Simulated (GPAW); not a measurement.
Computed results, one entry a study.

## Work function of a 9-layer slab of Cu(110) at several levels

The cell holds 9 atoms: 9 Cu. Its edges and angles: a = 3.610 Å, b = 2.553 Å, c = 26.211 Å, α = 90.0°, β = 90.0°, γ = 90.0°. Vacuum lies along c.

| Property | Result |
| --- | --- |
| method | GPAW, PAW setups; slab in vacuum (and 2 further levels or steps) |
| program | GPAW 26.7.0 |
| settings of one run | mode pw, cutoff 400 eV, PBE, k mesh (9, 12), fermi-dirac smearing, smearing width 0.1 eV, nbands 160, dipole on, probe 5.8 Å |
| cost | 8 runs, 3.5 h in all on 1 thread of Arm Neoverse V2, shared host (the runs of this entry) |
| notes | The in-plane lattice was kept as typed, which isn’t the functional’s own and leaves some strain; spin-orbit coupling and temperature are left out. |
| work function, upper and lower face | 4.324 and 4.300 eV |
| dipole along the normal | -0.00128 e Å |

With plane waves and PBE the work function is 4.32 eV on the upper face and 4.30 eV on the lower. The measured value for this face is 4.56 eV (as compiled in "Anisotropic work function of elemental crystals", 2019, arxiv:1902.07811); the relaxed upper face lies 0.24 eV under it with PBE, and optPBE-vdW comes nearest (4.49 eV). Measured work functions scatter by a tenth of an eV or more between methods.

[Hosts, paths, dates, database ids (printed as entryN), source tags and the programs' standing remarks are cut or masked in the printed files.]
